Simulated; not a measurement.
# Charge state +1 of V_O (site 2) in K2MoO4 (C2/m)

How does the lattice of K2MoO4 (C2/m) respond to V_O (site 2) at charge +1, and which states lie at the filling edge? The model is a cell of 56 host atoms with 1 O taken out.

Method: plane-wave PAW DFT, PBEsol; relaxation and single points of a defect supercell at fixed charge in a uniform background.

### Step 1. Set-up

The cell holds 55 atoms: 16 K, 8 Mo and 31 O. Its edges and angles: a = 9.638 Å, b = 11.282 Å, c = 13.703 Å, α = 44.1°, β = 91.4°, γ = 81.4°. It derives from K2MoO4 (space group C2/m). Nearest the centre at fractional (0.637, 0.725, 0.363): Mo23 at 1.77 Å, K15 at 2.65 Å, K11 at 2.75 Å, O36 at 2.90 Å, O29 at 2.90 Å, O54 at 2.94 Å, K5 at 3.19 Å, K8 at 3.19 Å. The cell carries charge +1.

Screening for the image-charge correction: ε∞ = (2.71, 2.75, 2.72), ε0 = principal values (5.40, 6.49, 13.84), from a response run on this crystal (DFPT, PBEsol) at that run's own cell.

The cell's shortest repeat is 9.6 Å.

The total moment is held at 1 μB.

### Step 2. Relaxation, PBEsol

Random displacements of about 0.05 Å break the site symmetry at the start, so that the relaxation can reach a distorted minimum if there is one. Forces are taken at one point at (¼, ¼, ¼). The cell holds 1 electron fewer than the neutral one, with a uniform background that keeps it neutral on the whole. The electron count is odd, so at least one spin is unpaired; this run locks the moment at 1 μB.

Input file qp1_M1.relax/input.yaml:

```yaml
crystal:
  lattice:
    - [-3.24276049, 6.0559037, 6.76040207]
    - [9.04886798, 0.0, 6.73828767]
    - [12.29162847, 6.0559037, -0.0221144]
  atoms:
    - { symbol: K, position: [0.13761593, 0.62723073, 0.36238407] }
    - { symbol: K, position: [0.13761593, 0.62723073, 0.86238407] }
    - { symbol: K, position: [0.63761593, 0.12723073, 0.36238407] }
    - { symbol: K, position: [0.63761593, 0.12723073, 0.86238407] }
    - { symbol: K, position: [0.36238407, 0.87276927, 0.13761593] }
    - { symbol: K, position: [0.36238407, 0.87276927, 0.63761593] }
    - { symbol: K, position: [0.86238407, 0.37276927, 0.13761593] }
    - { symbol: K, position: [0.86238407, 0.37276927, 0.63761593] }
    - { symbol: K, position: [0.20372179, 0.04731594, 0.29627821] }
    - { symbol: K, position: [0.20372179, 0.04731594, 0.79627821] }
    - { symbol: K, position: [0.70372179, 0.54731594, 0.29627821] }
    - { symbol: K, position: [0.70372179, 0.54731594, 0.79627821] }
    - { symbol: K, position: [0.29627821, 0.45268406, 0.20372179] }
    - { symbol: K, position: [0.29627821, 0.45268406, 0.70372179] }
    - { symbol: K, position: [0.79627821, 0.95268406, 0.20372179] }
    - { symbol: K, position: [0.79627821, 0.95268406, 0.70372179] }
    - { symbol: Mo, position: [0.47504714, 0.29941831, 0.02495286] }
    - { symbol: Mo, position: [0.47504714, 0.29941831, 0.52495286] }
    - { symbol: Mo, position: [0.97504714, 0.79941831, 0.02495286] }
    - { symbol: Mo, position: [0.97504714, 0.79941831, 0.52495286] }
    - { symbol: Mo, position: [0.02495286, 0.20058169, 0.47504714] }
    - { symbol: Mo, position: [0.02495286, 0.20058169, 0.97504714] }
    - { symbol: Mo, position: [0.52495286, 0.70058169, 0.47504714] }
    - { symbol: Mo, position: [0.52495286, 0.70058169, 0.97504714] }
    - { symbol: O, position: [0.41436176, 0.51096924, 0.34694589] }
    - { symbol: O, position: [0.41436176, 0.51096924, 0.84694589] }
    - { symbol: O, position: [0.91436176, 0.01096924, 0.34694589] }
    - { symbol: O, position: [0.91436176, 0.01096924, 0.84694589] }
    - { symbol: O, position: [0.34694589, 0.72772311, 0.41436176] }
    - { symbol: O, position: [0.34694589, 0.72772311, 0.91436176] }
    - { symbol: O, position: [0.84694589, 0.22772311, 0.41436176] }
    - { symbol: O, position: [0.84694589, 0.22772311, 0.91436176] }
    - { symbol: O, position: [0.08563824, 0.98903076, 0.15305411] }
    - { symbol: O, position: [0.08563824, 0.98903076, 0.65305411] }
    - { symbol: O, position: [0.58563824, 0.48903076, 0.15305411] }
    - { symbol: O, position: [0.58563824, 0.48903076, 0.65305411] }
    - { symbol: O, position: [0.15305411, 0.77227689, 0.08563824] }
    - { symbol: O, position: [0.15305411, 0.77227689, 0.58563824] }
    - { symbol: O, position: [0.65305411, 0.27227689, 0.08563824] }
    - { symbol: O, position: [0.65305411, 0.27227689, 0.58563824] }
    - { symbol: O, position: [0.13656592, 0.22467252, 0.36343408] }
    - { symbol: O, position: [0.13656592, 0.22467252, 0.86343408] }
    - { symbol: O, position: [0.63656592, 0.72467252, 0.86343408] }
    - { symbol: O, position: [0.36343408, 0.27532748, 0.13656592] }
    - { symbol: O, position: [0.36343408, 0.27532748, 0.63656592] }
    - { symbol: O, position: [0.86343408, 0.77532748, 0.13656592] }
    - { symbol: O, position: [0.86343408, 0.77532748, 0.63656592] }
    - { symbol: O, position: [0.47534799, 0.14239928, 0.02465201] }
    - { symbol: O, position: [0.47534799, 0.14239928, 0.52465201] }
    - { symbol: O, position: [0.97534799, 0.64239928, 0.02465201] }
    - { symbol: O, position: [0.97534799, 0.64239928, 0.52465201] }
    - { symbol: O, position: [0.02465201, 0.35760072, 0.47534799] }
    - { symbol: O, position: [0.02465201, 0.35760072, 0.97534799] }
    - { symbol: O, position: [0.52465201, 0.85760072, 0.47534799] }
    - { symbol: O, position: [0.52465201, 0.85760072, 0.97534799] }
  host:
    repeats: [1, 1, 1]
    atoms:
      - { symbol: K, position: [0.13761593, 0.62723073, 0.36238407] }
      - { symbol: K, position: [0.13761593, 0.62723073, 0.86238407] }
      # ... 54 more atoms of the perfect host
total_charge: 1
basis:
  ecutwfc: 420
  xc_grid: 2
hamiltonian:
  xc: pbesol
kpoints:
  mp_grid: { grid: [1, 1, 1], shift: [0.25, 0.25, 0.25] }
magnetization:
  spin_polarized: true
  initial_magnetization: 1
  spin_locking: { lock_magnetization: hard }
scf:
  occupations: { method: fixed }
  max_iter: 60
output:
  forces: true
  charged_corrections:
    epsilon: [2.71, 2.75, 2.72]
    static_epsilon: [[6.43, 0.0, -0.24], [0.0, 13.84, 0.0], [-0.24, 0.0, 5.46]]
    defect_position: [0.636566, 0.724673, 0.363434]
relax:
  f_tol: 0.02
  max_steps: 80
  random_displacement: { amplitude: 0.05, seed: 2634 }
checkpoint:
  write: "../qp1_M1.relax.run"
  compress: false
  write_wavefunctions: true
  write_every: 100000
```

Command:

```sh
> dft run input.yaml --threads 4 --pin off --max-ram 7536MiB --backend cpu --events-out ev --progress --plain --runs-dir out
```

Numbers of over 12 decimals in the logs are rounded to 6 here.

The log of the run:

```text
[... repeated set-up lines and file paths are left out, and long positions are rounded to six places ...]
Engine: dft, aarch64-unknown-linux-gnu
Pseudopotentials: kind: paw
Pseudopotential: K, paw, valence charge 9, recommended cutoff 420 eV (normal), K.paw
Pseudopotential: Mo, paw, valence charge 14, recommended cutoff 420 eV (normal), Mo.paw
Pseudopotential: O, paw, valence charge 6, recommended cutoff 420 eV (normal), O.paw
Functional definition: PBEsol
  exchange = pbesol_x
  correlation = pbesol_c
Crystal: 55 atoms, lattice volume = 1005.578 Å³
Basis set: ecut = 420 eV, 19613 PW (Γ), exchange–correlation on 144×160×192 points (8 copies of the dense FFT grid, shifted against one another)
Bands: 276, of which v1, the nominal top of the filled ones, is band 221 counted from 1 (220 counted from 0)
Symmetry: 1 space group operations
k-points: 1
Non-local potential: K, projectors of the file, l = 0: 3, l = 1: 2, l = 2: 2
Non-local potential: Mo, projectors of the file, l = 0: 3, l = 1: 2, l = 2: 2, l = 3: 1
Non-local potential: O, projectors of the file, l = 0: 2, l = 1: 2, l = 2: 1
PAW form: soft (Blöchl's): semilocal exchange-correlation on the pseudo side does not see the compensation charge
PAW frozen core: K, regenerated for the run's functional, and the local potential with it (the file was generated under x = pbe(κ = 0.804, μ = 0.219515), c = pbe(β = 0.066725))
PAW frozen core: Mo, regenerated for the run's functional, and the local potential with it (the file was generated under x = pbe(κ = 0.804, μ = 0.219515), c = pbe(β = 0.066725))
PAW frozen core: O, regenerated for the run's functional, and the local potential with it (the file was generated under x = pbe(κ = 0.804, μ = 0.219515), c = pbe(β = 0.066725))
PAW one-centre angular grid: K, 110 points (default); XC on 64 Gauss nodes
PAW one-centre angular grid: Mo, 590 points (default); XC on 64 Gauss nodes
PAW one-centre angular grid: O, 110 points (default); XC on 64 Gauss nodes
Initial density: superposition of atomic densities (chi_scale 0.1, normalization cell, long waves kept (reshape's long-wave potential 0.28 eV rms))
Starting moments: Σ|m| = 1 μB on 55 of 55 sites
Initial wavefunctions: pseudopotential atomic-orbital guess
Functional: x = pbesol(κ = 0.804, μ = 0.123457), c = pbesol(β = 0.046)
SCF iter   1: F=—  HF=-80919.873791 eV  |F-HF|=—  |Δ(HF+E_count)|=         —  Δρ=4.99e-2 (↑4.90e-2 ↓4.99e-2)  dr2=2.17e2  dr2_m=6.07e-2  M=1.000 μB ∫|m|=1.058 μB  β_m=0.30  ethr=3.10e-3  ⟨swp⟩=6.0  Hψ=1622  notcnv=0  defer=106
preconditioner: auto → Resta (q_TF=auto, 2.378 Å⁻¹)  ε∞=3.3  [insulator: Δε(μ)=1.968 eV  Ē_g=14.265 eV  n_scr=232 (ndim 8)  ℏωp=21.7 eV  f_vac=0.002  ε∞_Penn≈3.3]
spin=Collinear: Resta preconditioning applied to the charge; magnetization (m = ρ↑ − ρ↓) channel mixes plain (no charge-response kernel on spin).
SCF iter   2: F=—  HF=-80875.535660 eV  |F-HF|=—  |Δ(HF+E_count)|=    4.43e1  Δρ=2.51e-2 (↑2.47e-2 ↓2.51e-2)  dr2=4.45e1  dr2_m=7.77e-2  M=1.000 μB ∫|m|=1.070 μB  β_m=0.39  ethr=3.10e-3  ⟨swp⟩=4.0  Hψ=1052  notcnv=0  defer=104
SCF iter   3: F=—  HF=-80863.510120 eV  |F-HF|=—  |Δ(HF+E_count)|=    1.20e1  Δρ=1.10e-2 (↑1.08e-2 ↓1.10e-2)  dr2=6.42e0  dr2_m=4.43e-2  M=1.000 μB ∫|m|=1.071 μB  β_m=0.48  ethr=3.10e-3  ⟨swp⟩=3.0  Hψ=917  notcnv=0  defer=105
SCF iter   4: F=—  HF=-80861.939499 eV  |F-HF|=—  |Δ(HF+E_count)|=    1.57e0  Δρ=6.98e-3 (↑6.98e-3 ↓6.44e-3)  dr2=2.41e0  dr2_m=9.48e-3  M=1.000 μB ∫|m|=1.067 μB  β_m=0.50  ethr=1.46e-3  ⟨swp⟩=2.5  Hψ=844  notcnv=0  defer=106
SCF iter   5: F=—  HF=-80861.664748 eV  |F-HF|=—  |Δ(HF+E_count)|=   2.75e-1  Δρ=4.41e-3 (↑3.88e-3 ↓4.41e-3)  dr2=9.12e-1  dr2_m=2.81e-3  M=1.000 μB ∫|m|=1.075 μB  β_m=0.51  ethr=5.45e-4  ⟨swp⟩=3.0  Hψ=1046  notcnv=0  defer=107
SCF iter   6: F=—  HF=-80861.590109 eV  |F-HF|=—  |Δ(HF+E_count)|=   7.46e-2  Δρ=1.34e-3 (↑1.26e-3 ↓1.34e-3)  dr2=8.19e-2  dr2_m=4.73e-4  M=1.000 μB ∫|m|=1.085 μB  β_m=0.64  ethr=2.07e-4  ⟨swp⟩=2.5  Hψ=874  notcnv=0  defer=106
SCF iter   7: F=—  HF=-80861.619542 eV  |F-HF|=—  |Δ(HF+E_count)|=   2.94e-2  Δρ=1.04e-3 (↑1.03e-3 ↓1.04e-3)  dr2=4.93e-2  dr2_m=8.86e-5  M=1.000 μB ∫|m|=1.094 μB  β_m=0.52  ethr=1.86e-5  ⟨swp⟩=3.0  Hψ=871  notcnv=0  defer=107
SCF iter   8: F=—  HF=-80861.617880 eV  |F-HF|=—  |Δ(HF+E_count)|=   1.66e-3  Δρ=2.69e-4 (↑2.61e-4 ↓2.69e-4)  dr2=2.71e-3  dr2_m=3.34e-5  M=1.000 μB ∫|m|=1.098 μB  β_m=0.68  ethr=1.12e-5  ⟨swp⟩=3.0  Hψ=803  notcnv=0  defer=107
SCF iter   9: F=—  HF=-80861.621421 eV  |F-HF|=—  |Δ(HF+E_count)|=   3.54e-3  Δρ=2.74e-4 (↑2.74e-4 ↓2.62e-4)  dr2=3.31e-3  dr2_m=6.72e-6  M=1.000 μB ∫|m|=1.101 μB  β_m=0.68  ethr=6.14e-7  ⟨swp⟩=2.0  Hψ=901  notcnv=0  defer=107
SCF iter  10: F=—  HF=-80861.621378 eV  |F-HF|=—  |Δ(HF+E_count)|=   4.27e-5  Δρ=1.62e-4 (↑1.62e-4 ↓1.52e-4)  dr2=1.07e-3  dr2_m=2.17e-6  M=1.000 μB ∫|m|=1.101 μB  β_m=0.55  ethr=6.14e-7  ⟨swp⟩=2.0  Hψ=801  notcnv=0  defer=107
SCF iter  11: F=—  HF=-80861.621324 eV  |F-HF|=—  |Δ(HF+E_count)|=   5.42e-5  Δρ=2.99e-5 (↑2.99e-5 ↓2.89e-5)  dr2=3.32e-5  dr2_m=4.65e-7  M=1.000 μB ∫|m|=1.102 μB  β_m=0.72  ethr=2.43e-7  ⟨swp⟩=2.0  Hψ=790  notcnv=0  defer=107
SCF iter  12: F=—  HF=-80861.621363 eV  |F-HF|=—  |Δ(HF+E_count)|=   3.89e-5  Δρ=1.77e-5 (↑1.76e-5 ↓1.77e-5)  dr2=1.35e-5  dr2_m=6.73e-8  M=1.000 μB ∫|m|=1.102 μB  β_m=0.72  ethr=2.27e-9  ⟨swp⟩=4.0  Hψ=1444  notcnv=0
SCF iter  13: F=—  HF=-80861.621369 eV  |F-HF|=—  |Δ(HF+E_count)|=   6.27e-6  Δρ=1.75e-5 (↑1.75e-5 ↓1.74e-5)  dr2=1.34e-5  dr2_m=1.83e-8  M=1.000 μB ∫|m|=1.102 μB  β_m=0.58  ethr=2.27e-9  ⟨swp⟩=3.5  Hψ=1347  notcnv=0
SCF iter  14: F=-80861.621368 eV  HF=-80861.621369 eV  |F-HF|=7.63e-7  |Δ(HF+E_count)|=   5.19e-7  Δρ=5.95e-6 (↑5.95e-6 ↓5.62e-6)  dr2=1.44e-6  dr2_m=2.53e-9  M=1.000 μB ∫|m|=1.102 μB  ethr=2.27e-9  ⟨swp⟩=1.0  Hψ=1358  notcnv=0
SCF 1 converged in 14 iterations: F = -80861.621368 eV  dr2 = 1.44e-6
  greatest PAW one-centre occupation: 0.999 electrons in one spin orbital (limit 2), on the Mo atom at site 22 (counted from 0), in its partial waves of l = 0
relax step   1: F+E_penalty+E_count = -80861.62136778 eV  Δ(F+E_penalty+E_count) = +0.000e0 eV  max|allowed force component| = 4.587e0 eV/Å  Δτ_max = 0.0000 Å  (14 SCF iters, dr2 threshold 1.00e-5 eV, accepted)
[... the SCF cycles and remarks between the steps are left out from here to the last step ...]
relax step   2: F+E_penalty+E_count = -80863.48487608 eV  Δ(F+E_penalty+E_count) = -1.864e0 eV  max|allowed force component| = 1.276e0 eV/Å  Δτ_max = 0.1950 Å  (9 SCF iters, dr2 threshold 1.00e-4 eV, accepted)
relax step   3: F+E_penalty+E_count = -80863.65183873 eV  Δ(F+E_penalty+E_count) = -1.670e-1 eV  max|allowed force component| = 5.433e-1 eV/Å  Δτ_max = 0.2000 Å  (8 SCF iters, dr2 threshold 1.00e-4 eV, accepted)
relax step   4: F+E_penalty+E_count = -80863.69319551 eV  Δ(F+E_penalty+E_count) = -4.136e-2 eV  max|allowed force component| = 7.671e-2 eV/Å  Δτ_max = 0.1272 Å  (8 SCF iters, dr2 threshold 2.29e-5 eV, accepted)
relax step   5: F+E_penalty+E_count = -80863.69519671 eV  Δ(F+E_penalty+E_count) = -2.001e-3 eV  max|allowed force component| = 7.733e-2 eV/Å  Δτ_max = 0.0574 Å  (10 SCF iters, accepted)
SCF iter   1: F=—  HF=-80863.708886 eV  |F-HF|=—  |Δ(HF+E_count)|=         —  Δρ=7.95e-4 (↑7.95e-4 ↓7.91e-4)  dr2=2.79e-2  dr2_m=8.43e-5  M=1.000 μB ∫|m|=1.106 μB  β_m=0.30  ethr=5.33e-5  ⟨swp⟩=5.0  Hψ=1152  notcnv=0  defer=107
SCF iter   2: F=—  HF=-80863.704036 eV  |F-HF|=—  |Δ(HF+E_count)|=   4.85e-3  Δρ=5.23e-4 (↑5.23e-4 ↓5.19e-4)  dr2=1.14e-2  dr2_m=4.58e-5  M=1.000 μB ∫|m|=1.106 μB  β_m=0.54  ethr=6.33e-6  ⟨swp⟩=2.0  Hψ=634  notcnv=0  defer=106
SCF iter   3: F=—  HF=-80863.701080 eV  |F-HF|=—  |Δ(HF+E_count)|=   2.96e-3  Δρ=2.28e-4 (↑2.28e-4 ↓2.26e-4)  dr2=2.25e-3  dr2_m=4.11e-6  M=1.000 μB ∫|m|=1.105 μB  β_m=0.49  ethr=2.58e-6  ⟨swp⟩=2.0  Hψ=733  notcnv=0  defer=106
SCF iter   4: F=—  HF=-80863.700749 eV  |F-HF|=—  |Δ(HF+E_count)|=   3.31e-4  Δρ=7.99e-5 (↑7.99e-5 ↓7.80e-5)  dr2=2.15e-4  dr2_m=9.10e-7  M=1.000 μB ∫|m|=1.105 μB  β_m=0.66  ethr=5.11e-7  ⟨swp⟩=2.0  Hψ=770  notcnv=0  defer=106
SCF iter   5: F=—  HF=-80863.700735 eV  |F-HF|=—  |Δ(HF+E_count)|=   1.39e-5  Δρ=2.40e-5 (↑2.39e-5 ↓2.40e-5)  dr2=2.99e-5  dr2_m=3.17e-8  M=1.000 μB ∫|m|=1.105 μB  β_m=0.70  ethr=4.87e-8  ⟨swp⟩=2.0  Hψ=806  notcnv=0  defer=104
SCF iter   6: F=—  HF=-80863.700932 eV  |F-HF|=—  |Δ(HF+E_count)|=   1.97e-4  Δρ=2.05e-5 (↑2.05e-5 ↓2.04e-5)  dr2=1.98e-5  dr2_m=1.09e-8  M=1.000 μB ∫|m|=1.105 μB  β_m=0.63  ethr=6.78e-9  ⟨swp⟩=2.0  Hψ=891  notcnv=0  defer=105
SCF iter   7: F=—  HF=-80863.700931 eV  |F-HF|=—  |Δ(HF+E_count)|=   8.14e-7  Δρ=4.46e-6 (↑4.46e-6 ↓4.42e-6)  dr2=1.12e-6  dr2_m=2.50e-9  M=1.000 μB ∫|m|=1.105 μB  β_m=0.74  ethr=4.49e-9  ⟨swp⟩=2.0  Hψ=788  notcnv=0  defer=105
SCF iter   8: F=—  HF=-80863.700932 eV  |F-HF|=—  |Δ(HF+E_count)|=   6.44e-7  Δρ=3.15e-6 (↑3.15e-6 ↓3.14e-6)  dr2=4.84e-7  dr2_m=4.19e-10  M=1.000 μB ∫|m|=1.105 μB  β_m=0.65  ethr=2.54e-10  ⟨swp⟩=2.0  Hψ=794  notcnv=0  defer=105
SCF iter   9: F=-80863.700932 eV  HF=-80863.700932 eV  |F-HF|=7.93e-9  |Δ(HF+E_count)|=   1.02e-8  Δρ=1.34e-6 (↑1.34e-6 ↓1.28e-6)  dr2=7.87e-8  dr2_m=1.11e-10  M=1.000 μB ∫|m|=1.105 μB  ethr=2.27e-11  ⟨swp⟩=2.0  Hψ=1737  notcnv=0
SCF 6 converged in 9 iterations: F = -80863.700932 eV  dr2 = 7.87e-8
relax step   6: F+E_penalty+E_count = -80863.70093171 eV  Δ(F+E_penalty+E_count) = -5.735e-3 eV  max|allowed force component| = 9.761e-3 eV/Å  Δτ_max = 0.0376 Å  (9 SCF iters, accepted)
NSCF: frozen V_eff on 1 k-points
the band table was solved once a step of the walk had ended and its energy, with any forces and stress, was formed, with the checks that follow a solve (2362 applications of the Hamiltonian). They found nothing against the state; [...]
SCF converged after 9 iterations
Stability checked in part: among states of this total moment the steps that led to this state did not find it unstable. No probe was made; neither looks for a lower state of another moment (fixed_total_moment; see scf.lower_state_search)
Magnetization: 1.0000 μB (221.0000 up, 220.0000 down)
Absolute magnetization: 1.1076 μB (∫|ρ↑−ρ↓|, with the PAW one-centre terms)
Spin contamination: 0.0040 ħ² per cell (⟨S²⟩ above its minimum at these occupations)
Per-site moments (μB) at R_I (Å): [(5.17583231758373e-5, 1.096423), (1.0900142102427848e-5, 1.092356), (0.000256876, 1.114996), [... 52 left out ...]
Free energy (F): -80863.700932 eV
Harris-Foulkes:  -80863.700932 eV  (|F-HF|=7.93e-9)
Internal energy: -80863.700932 eV  (E = F + TS)
E sigma→0 (E₀):  -80863.700932 eV
Fermi energy:    4.477104 (↑ 4.477104, ↓ 3.404272) eV
--- Per-component energies (eV) ---
  E_band       = -4253.732344
  E_kinetic    = 12958.562336
  E_local      = -36353.584741  (includes V_loc(G=0)·N_el)
  E_nonlocal   = 2855.641116
  E_hartree    = 13158.610390
  E_xc         = -5830.609996
  E_vxc        = -7312.156683  (∫ρ·V_xc dr)
  E_paw        = -42046.225405  (= ΣΔE_a)
  E_vpaw       = -2719.492662  (= ΣTr[D̂ρ^β])
  E_aug_tail   = 0.075925  (compensation charges beyond the density's cutoff)
  E_ewald      = -25610.665040
  E_core_change = 4.494482  (= ΣΔE_core)
  E_smearing   = -0.000000  (= −TS)
  E_closure    = 0.000000  (closes the sum)
  E_deformation_potential = 12.972545  (in the stress; not in F)
  Σ components = -80863.700932   (vs F -80863.700932, Δ=0.00e0)
--- Forces (eV/Å), atoms counted from 1 ---
  atom   1  K     -0.00252649    -0.00157191     0.00142417
  atom   2  K     -0.00043503    -0.00308793     0.00589325
  [... 2 atoms left out ...]
  atom   5  K      0.00035101    -0.00132521    -0.00184381
  [... 2 atoms left out ...]
  atom   8  K      0.00169597     0.00151737    -0.00419570
  [... 2 atoms left out ...]
  atom  11  K      0.00255165    -0.00022729    -0.00244803
  [... 3 atoms left out ...]
  atom  15  K     -0.00078742     0.00031701    -0.00450241
  [... 7 atoms left out ...]
  atom  23  Mo     0.00907018     0.00121887     0.00696339
  [... 5 atoms left out ...]
  atom  29  O     -0.00446808    -0.00288689    -0.00263159
  [... 6 atoms left out ...]
  atom  36  O     -0.00457590     0.00192770    -0.00145161
  [... 11 atoms left out ...]
  atom  48  O      0.00150572     0.00202268     0.00079464
  [... 2 atoms left out ...]
  atom  51  O      0.00301919    -0.00029366    -0.00067733
  [... 2 atoms left out ...]
  atom  54  O     -0.00976028    -0.00128392     0.00275375
  [... 1 atom left out ...]
  max |Σ_I F_I| component: 6.61e-5 eV/Å
--- Charged-cell corrections in eV (Makov–Payne, q = +1.000 e, ε = [[6.430, 0.000, -0.240], [0.000, 13.840, 0.000], [-0.240, 0.000, 5.460]]) ---
  F (periodic)     = -80863.700932  (uncorrected; the corrections below are reported, never added to it)
  E_corr1          = +0.250368  (monopole, q²α_M/2ε̄L, of the cell on which ε is isotropic)
  F Makov-Payne    = -80863.450564  (F + E_corr1; no measured alignment; for a localised charge, not one spread in a band: unchecked)
  no potential alignment in this run, which stands beside a crystal: run the host's input off dft write-host-input, and read the two finished runs by dft place-levels (neither reads a slab, a wire or a sheet, whose cell leaves a vacuum)
--- Band table (eV) ---
  k-point 0 ↑: bands = ["-57.4121", "-56.6712", "-56.5982", "-56.5967", [... 268 left out ...] "11.7282", "11.8052", "11.9166", "11.9469"]
  k-point 0 ↓: bands = ["-57.0773", "-56.6712", "-56.5982", "-56.5962", [... 268 left out ...] "11.7853", "11.8337", "11.9302", "11.9596"]
--- Relaxed structure (6 steps of the walk, 6 accepted, 0 SCFs on fresh bases) ---
  F+E_penalty+E_count = -80863.70093171 eV   max|allowed force component| = 9.761e-3 eV/Å
  atoms:
    - { symbol: K, position: [0.134182, 0.626027, 0.360688] }
    - { symbol: K, position: [0.137116, 0.623003, 0.862096] }
    [... 2 atoms left out ...]
    - { symbol: K, position: [0.350044, 0.882053, 0.120105] }
    [... 2 atoms left out ...]
    - { symbol: K, position: [0.880343, 0.351635, 0.650344] }
    [... 2 atoms left out ...]
    - { symbol: K, position: [0.706968, 0.539091, 0.293436] }
    [... 3 atoms left out ...]
    - { symbol: K, position: [0.801607, 0.960817, 0.197586] }
    [... 7 atoms left out ...]
    - { symbol: Mo, position: [0.525787, 0.713953, 0.476159] }
    [... 5 atoms left out ...]
    - { symbol: O, position: [0.359996, 0.738604, 0.403512] }
    [... 6 atoms left out ...]
    - { symbol: O, position: [0.597202, 0.501041, 0.643304] }
    [... 11 atoms left out ...]
    - { symbol: O, position: [0.495622, 0.106912, 0.057875] }
    [... 2 atoms left out ...]
    - { symbol: O, position: [0.939486, 0.661540, 0.503058] }
    [... 2 atoms left out ...]
    - { symbol: O, position: [0.519564, 0.865496, 0.479734] }
    [... 1 atom left out ...]
```

Elapsed: 3 min, on 4 threads of Arm Neoverse V1, shared host; peak memory 3.1 GiB.

(Continued in part 2 of 2.)

[Logs are printed without paths, hosts, clocks, repeated set-up lines and the standing remarks that a program may print on its own settings, such as how far it seeks lower states.]

[Hosts, paths, dates, database ids (printed as entryN), source tags and the programs' standing remarks are cut or masked in the printed files.]

[A defect's name tells the site on which it was built; relaxed atoms can leave that site.]

[For some hosts the program warned that the k-mesh of the response run may be too coarse for force constants and the static dielectric constant; such warnings are not shown here.]
